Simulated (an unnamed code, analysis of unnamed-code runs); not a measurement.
# F_Br-Bi_Mg in monolayer MgBr2: energy, spin and levels, part 3 of 3

We look for the structure, spin, formation energy and gap states of neutral F_Br-Bi_Mg in monolayer MgBr2. Model: a cell of 27 host atoms with 1 Br and 1 Mg taken out and 1 F and 1 Bi put in.

unnamed code; plane-wave PAW DFT, PBE; supercells relaxed in a periodic cell with vacuum, the primitive cell and the final single points with the Coulomb interaction cut along the normal.

So far, gap on the k-mesh (eV): step 4 (band edges against the vacuum level) 4.77. Also integral of the absolute spin density (μB): step 5 (relaxing the neutral defect) 1.07.

### 6. Energies and states on the vacuum scale

Level of this step: plane-wave PAW DFT, PBE, Coulomb cut-off along the normal; single point of a defect in a monolayer on the structure relaxed with PBE (unnamed code).

Single points with the cut-off give energies without the images along the normal, and levels against the vacuum; the images in the plane remain.

The cell differs from the one that the last finished run ended in (c 17.000 → 33.000 Å).

Input file q0_M1.point.pbe/input.yaml:

```yaml
crystal:
  lattice:
    - [11.64129339, 0.0, 0.0]
    - [-5.8206467, 10.08165581, 0.0]
    - [0.0, 0.0, 33.0]
  atoms:
    - { symbol: Mg, position: [0.10800577, 0.22048141, 0.50280276] }
    - { symbol: Br, position: [-0.00664835, -0.00770192, 0.54504779] }
[... 7 atom lines left out ...]
    - { symbol: Mg, position: [0.43695425, 0.23553073, 0.50248297] }
[... 2 atom lines left out ...]
    - { symbol: Mg, position: [0.4369536, 0.53436409, 0.50247629] }
[... 1 atom line left out ...]
    - { symbol: F, position: [0.49059963, 0.41177202, 0.48004419] }
[... 6 atom lines left out ...]
    - { symbol: Bi, position: [0.76899825, 0.5509664, 0.48402378] }
    - { symbol: Br, position: [0.66685842, 0.33175388, 0.54347769] }
[... 2 atom lines left out ...]
    - { symbol: Br, position: [0.66688614, 0.66805421, 0.54346584] }
    - { symbol: Br, position: [0.91030795, 0.80589642, 0.44737563] }
  periodic: [true, true, false]
basis:
  ecutwfc: 420
  xc_grid: 2
hamiltonian:
  xc: pbe
kpoints:
  mp_grid: { grid: [2, 2, 1] }
magnetization:
  spin_polarized: true
  initial_magnetization: 1
  spin_locking: { lock_magnetization: hard }
scf:
  occupations: { method: fixed }
  max_iter: 80
output:
  forces: true
  eigenvalues: true
  eigenstates: { localisation: true }
  populations: true
  band_densities: [{ bands: [v1, v1] }, { bands: [c1, c1] }]
  write_density: true
  write_potential: true
  volumetric_format: npy
checkpoint:
  write: "../q0_M1.point.pbe.run"
  compress: false
  write_wavefunctions: false
  write_every: 100000
```

Run with:

```bash
> dft run input.yaml --threads 4 --pin off --max-ram 9420MiB --backend cpu --events-out ev --progress --plain --runs-dir out
```

Numbers of over 12 decimals in the logs are rounded to 6 here.

The program printed:

```text
[...]
Warning: at least one further symmetry operation maps every atom of the structure, as the run holds it, onto an atom to within 3.77e-5 (fractional), and is not used: no operation is sought that the atoms, as the run holds them, miss by more than 2.00e-5, [...]
[...]
Crystal: 27 atoms, lattice volume = 3872.996 Å³
Basis set: ecut = 420 eV, 75849 PW (Γ), exchange–correlation on 160×160×450 points (8 copies of the dense FFT grid, shifted against one another)
Bands: 138, of which v1, the nominal top of the filled ones, is band 111 counted from 1 (110 counted from 0)
Symmetry: 1 space group operations
[...]
k-points: 4
[...]
Starting moments: Σ|m| = 1 μB on 27 of 27 sites
[...]
SCF iter   1: F=—  HF=-75949.039154 eV  |F-HF|=—  |Δ(HF+E_count)|=         —  Δρ=7.15e-3 (↑6.84e-3 ↓7.15e-3)  dr2=1.09e1  dr2_m=9.58e-2  M=1.000 μB ∫|m|=1.026 μB  β_m=0.30  ethr=3.10e-3  ⟨swp⟩=6.2  Hψ=4172  notcnv=0  defer=196
[...]
SCF iter  12: F=-75946.087997 eV  HF=-75946.087997 eV  |F-HF|=2.91e-10  |Δ(HF+E_count)|=   2.62e-9  Δρ=1.04e-7 (↑1.04e-7 ↓6.57e-8)  dr2=3.36e-10  dr2_m=1.76e-10  M=1.000 μB ∫|m|=1.071 μB  ethr=2.45e-12  ⟨swp⟩=9.0  Hψ=6739  notcnv=0
SCF 1 converged in 12 iterations: F = -75946.087997 eV  dr2 = 3.36e-10
[...]
WARN: The output density's exchange-correlation potential varies sharply where the density is thin. Do not read a vacuum level from v_tot or v_xc, or from such a field of the output density. [...]
SCF converged after 12 iterations
[...]
Magnetization: 1.0000 μB (111.0000 up, 110.0000 down)
Absolute magnetization: 1.0749 μB (∫|ρ↑−ρ↓|, with the PAW one-centre terms)
[...]
Per-site moments (μB) at R_I (Å): [(6.423632748749409e-6, 1.099737), (0.000408796, 1.108242), (0.000913186, 1.091138), [... 24 left out ...]
Free energy (F): -75946.087997 eV
[...]
Internal energy: -75946.087997 eV  (E = F + TS)
E sigma→0 (E₀):  -75946.087997 eV
Fermi energy:    -4.826554 (↑ -4.826554, ↓ -7.235239) eV
[...]
--- Forces (eV/Å), atoms counted from 1 ---
  atom   1  Mg    -0.00095893    -0.00110118     0.01514014
  atom   2  Br     0.00110516     0.00201653    -0.00496933
  [... 7 atoms left out ...]
  atom  10  Mg    -0.00014057     0.00721411     0.01238666
  [... 1 atom left out ...]
  atom  12  Br    -0.00394761    -0.00664338    -0.00469907
  atom  13  Mg     0.00625517    -0.00356642     0.01261134
  [... 1 atom left out ...]
  atom  15  F     -0.00262652    -0.00197048    -0.00611325
  [... 2 atoms left out ...]
  atom  18  Br    -0.00775338    -0.00039303    -0.00461532
  [... 3 atoms left out ...]
  atom  22  Bi    -0.01276368    -0.00798688     0.02599479
  atom  23  Br    -0.00233994     0.00340641    -0.00526029
  atom  24  Br     0.01349178     0.00181239    -0.01372996
  [... 1 atom left out ...]
  atom  26  Br     0.00065569    -0.00391936    -0.00451537
  atom  27  Br     0.00837421     0.01096749    -0.01430098
  max |Σ_I F_I| component: 3.87e-6 eV/Å
--- Band table (eV; the first three rows and the last of 8) ---
[...]
[... further k-points left out ...]
  ° read free of the cell's end (the report's vacuum.weakly_bound_levels)
--- Löwdin populations: 27 sites ---
  site symbol       q [e]    m [muB]
     0     Mg      8.5921     0.0000
     1     Br      7.6107     0.0003
  [... 7 atoms left out ...]
     9     Mg      8.5335     0.0008
  [... 1 atom left out ...]
    11     Br      7.6257     0.0012
    12     Mg      8.5335     0.0008
  [... 1 atom left out ...]
    14      F      7.7626     0.0223
  [... 2 atoms left out ...]
    17     Br      7.6257     0.0012
  [... 3 atoms left out ...]
    21     Bi     14.4141     0.8261
    22     Br      7.4558     0.0097
    23     Br      7.4149     0.0036
  [... 1 atom left out ...]
    25     Br      7.4557     0.0097
    26     Br      7.4149     0.0036
  spilling = 0.006984 (of n_electrons = 221.000000)
--- Band densities, each state counted as filled ---
  window                                       electrons  max residual (eV)  cut levels
  bands: [v1, v1]                    1.000000 + 1.000000             3.5e-4           0
  bands: [c1, c1]                    1.000000 + 1.000000             2.8e-4           0
```

Wall time 3.6 min (4 threads of Arm Neoverse V1, shared host); peak memory 7.9 GiB; 14 min of CPU time.

With the cut-off the largest force on the relaxed structure is 0.030 eV/Å, so the structure stays at rest.

From eigenstates.tsv, first k-point; energies on the run's zero. The participation number counts the atoms that a state is spread over, of 27; bands count from 0.

```tsv
spin	band	energy (eV)	occupation	participation	largest share on	share
down	104	-7.582	1.00	13.3	Br14	0.11
down	105	-7.575	1.00	9.7	Br14	0.24
down	106	-7.552	1.00	8.9	Br12	0.20
down	107	-7.526	1.00	15.5	Br21	0.10
down	108	-7.377	1.00	11.2	Br14	0.18
down	109	-7.235	1.00	5.7	Br8	0.37
down	110	-4.085	0.00	2.5	Bi22	0.61
down	111	-3.123	0.00	3.5	Bi22	0.50
down	112	-3.112	0.00	3.4	Bi22	0.50
down	113	-2.527	0.00	25.4	Mg16	0.06
down	114	-1.602	0.00	13.1	Mg19	0.16
up	105	-7.582	1.00	9.4	Br14	0.25
up	106	-7.556	1.00	8.7	Br18	0.21
up	107	-7.548	1.00	15.5	Br21	0.11
up	108	-7.382	1.00	10.9	Br14	0.19
up	109	-7.283	1.00	7.6	Br8	0.29
up	110	-4.918	1.00	2.6	Bi22	0.60
up	111	-3.371	0.00	3.4	Bi22	0.50
up	112	-3.347	0.00	3.5	Bi22	0.50
up	113	-2.536	0.00	25.4	Mg16	0.06
up	114	-1.604	0.00	13.2	Mg19	0.16
up	115	-1.557	0.00	9.8	Mg16	0.22
```

Under PBE at the first k-point of a 2×2×1 Γ-centred mesh, the highest filled state is spin up, spread over 3 of 27 atoms, and the lowest empty one, 0.83 eV above it, is spin down, spread over 3 of 27 atoms.

Valence electrons by atom (Löwdin), nearest atoms first, with the excess over far atoms of the same element, which can also hold differences between inequivalent host sites (the log counts sites from 0):

```tsv
atom	distance from the centre (Å)	electrons	excess
Bi22	1.06	14.414	-
F15	1.78	7.763	-
Br26	2.96	7.456	-0.154
Br23	2.96	7.456	-0.154
Mg13	3.02	8.534	-0.057
Mg10	3.02	8.534	-0.057
Br27	3.40	7.415	-0.195
Br24	3.40	7.415	-0.195
```

The largest moments in the atoms' spheres: Bi22 0.32, Br8 0.07, F15 0.02, Br26 0.01, Br23 0.01, Br24 0.01 μB.

Spin density in the cb plane at fractional x = 0.667, through the centre, with atoms of Br within 0.45 Å of it.

Ten even steps from '0' (-0.32 × 1e-2 e/Å³) to '9' (9.80 × 1e-2 e/Å³), each cell a mean:
```
00000000000000000000000000000000000000000000
00000000000000000000000000000000000000000000
00000000000000000000000000000000000000000000
00000000000000000000000000000000000000000000
00000000000000000000000000000000000000000000
00000000000000000000000000000000000000000000
00000000000000000000000000000000000000000000
00000000000000000000000000000000000000000000
00000000000000000000111000000000000000000000
00000000000000000011232100000000000000000000
00000000000000000013565310000000000000000000
00000000000000000124798410000000000000000000
00000000000000000124797410000000000000000000
00000000000000000012454210000000000000000000
00000000000000000001122100000000000000000000
00000000000000000000000000000000000000000000
00000000000000000000000000000000000000000000
00000000000000000000000000000000000000000000
00000000000000000000000000000000000000000000
00000000000000000000000000000000000000000000
00000000000000000000000000000000000000000000
00000000000000000000000000000000000000000000
00000000000000000000000000000000000000000000
00000000000000000000000000000000000000000000
```
Columns run along c (16.0 Å, from fractional 0.23 to 0.72 of the cell), rows up along b (11.6 Å). Atoms in or near the plane, at fractional coordinates: Br at (0.54, 0.00), Br at (0.54, 0.33), Br at (0.54, 0.67).

Valence density in the cb plane at fractional x = 0.667, through the centre, with atoms of Br within 0.45 Å of it. It is the smooth field of the valence electrons, not physical close to the nuclei.

Ten steps, logarithmic in the rise over the least value, from '0' (0.0 e/Å³) to '9' (1.1 e/Å³), each cell a mean:
```
00000000000000000112223357999998531000000000
00000000000000001233444446799986420000000000
00000000000000002346665545566654210000000000
00000000000000012467777654444332100000000000
00000000000000012467777554455432100000000000
00000000000000002356665545678765310000000000
00000000000000001234444456899997421000000000
00000000000000000112223357997998531000000000
00000000000000000011223457999998521000000000
00000000000000000012345556799986420000000000
00000000000000000123567766666653210000000000
00000000000000000124678876544322100000000000
00000000000000000124578876544432100000000000
00000000000000000123456666678764310000000000
00000000000000000012334457899997421000000000
00000000000000000011223357997998531000000000
00000000000000000122333357999998521000000000
00000000000000001234554456899986420000000000
00000000000000012456776545567654210000000000
00000000000000012467877654444332100000000000
00000000000000012456776544455432100000000000
00000000000000001345555445678765310000000000
00000000000000000123333356899997521000000000
00000000000000000112222357997998531000000000
```
Columns run along c (16.0 Å, from fractional 0.23 to 0.72 of the cell), rows up along b (11.6 Å). Atoms in or near the plane, at fractional coordinates: Br at (0.54, 0.00), Br at (0.54, 0.33), Br at (0.54, 0.67).

Electrostatic potential energy in the cb plane at fractional x = 0.667, through the centre, with atoms of Br within 0.45 Å of it. With pseudopotentials it is smooth inside the atoms' cores, unlike the true potential.

Ten even steps from '0' (-39 eV) to '9' (0 eV), each cell a mean:
```
99999999999999999999999998400017999999999999
99999999999999999999999988753468999999999999
99999999999999999999888888888999999999999999
99999999999999999998888777899999999999999999
99999999999999999998888888899999999999999999
99999999999999999999888888887789999999999999
99999999999999999999999998610148999999999999
99999999999999999999999998200007999999999999
99999999999999999999999998400027999999999999
99999999999999999999988888753479999999999999
99999999999999999999887678888999999999999999
99999999999999999999875567899999999999999999
99999999999999999999876567899999999999999999
99999999999999999999987788887889999999999999
99999999999999999999998888621158999999999999
99999999999999999999999998200017999999999999
99999999999999999999999998300017999999999999
99999999999999999999999998742368999999999999
99999999999999999998888888888899999999999999
99999999999999999998888878899999999999999999
99999999999999999998888878899999999999999999
99999999999999999999998888887889999999999999
99999999999999999999999998620148999999999999
99999999999999999999999998300006999999999999
```
Columns run along c (16.0 Å, from fractional 0.23 to 0.72 of the cell; values clipped at the 3rd and 97th percentile), rows up along b (11.6 Å). Atoms in or near the plane, at fractional coordinates: Br at (0.54, 0.00), Br at (0.54, 0.33), Br at (0.54, 0.67).

Formation energy from total energies, with Br (solid Br2 (Cmce)), F (F2 molecule), Mg (hcp) and Bi (A7 rhombohedral) as references:

```tsv
total moment (μB)	formation energy (eV)
1	1.25
```

At the limits that the elements set: -3.27 eV (Br-rich) and -1.01 eV (Mg-rich); other compounds of these elements are not counted.

Levels in the gap that spread over about a quarter of the atoms at most (wider ones, and those within about 0.1 eV of an edge, are left out):

```tsv
spin	occupation	above the perfect sheet's valence top (eV)	atoms it spreads over
down	1.00	0.18	5.7
down	0.00	3.33	2.5
down	0.00	4.29	3.5
down	0.00	4.30	3.4
up	1.00	0.13	7.6
up	1.00	2.50	2.6
up	0.00	4.04	3.4
up	0.00	4.07	3.5
```

### 7. Results

```
valence top of the perfect sheet below vacuum                               : 7.42 eV
gap of the perfect sheet (PBE)                                              : 4.77 eV
largest displacement, common shift taken out                                : 1.07 Å
atoms nearest to the centre                                                 : Bi 1.06, F 1.78, Br 2.96, Br 2.96, Mg 3.02, Mg 3.02 Å
formation energy, elements as references (PBE)                              : 1.25 eV
moment of the lowest state among those obtained                             : 1 μB
levels over 0.1 eV inside the gap, on about a quarter of the atoms or fewer : 8
```

What this shows: Under PBE the neutral defect costs 1.25 eV against the perfect sheet and the elements' reference phases, with the moment held at 1 μB, the only one obtained. 8 localised Kohn–Sham levels lie inside the gap, counting those on about a quarter of the atoms or fewer and clear of the band edges; the highest filled one is 2.50 eV above the valence top; the lowest empty one is 1.44 eV below the conduction bottom. Not obtained: single point, charge 0, PBE0 at 1 μB (time limit). What this leaves open: the images lie 11.6 Å apart in the plane; semilocal functionals make the gap too small and spread bound carriers; Kohn–Sham levels are not transition levels, and excitons, strong in sheets, are left out; spin–orbit coupling, which matters for the heavy atoms here, is left out; the binding of the gas molecule that sets a chemical potential is uncorrected; a free-standing sheet, no substrate.

[Logs are printed without paths, hosts, clocks, repeated set-up lines and the standing remarks that a program may print on its own settings, such as how far it seeks lower states.]

[Hosts, paths, dates, database ids (printed as entryN), source tags and the programs' standing remarks are cut or masked in the printed files.]

[Maps of the electrostatic potential energy from the unnamed code leave out the sawtooth potential of an applied field or a dipole correction, so their vacuum need not be flat.]
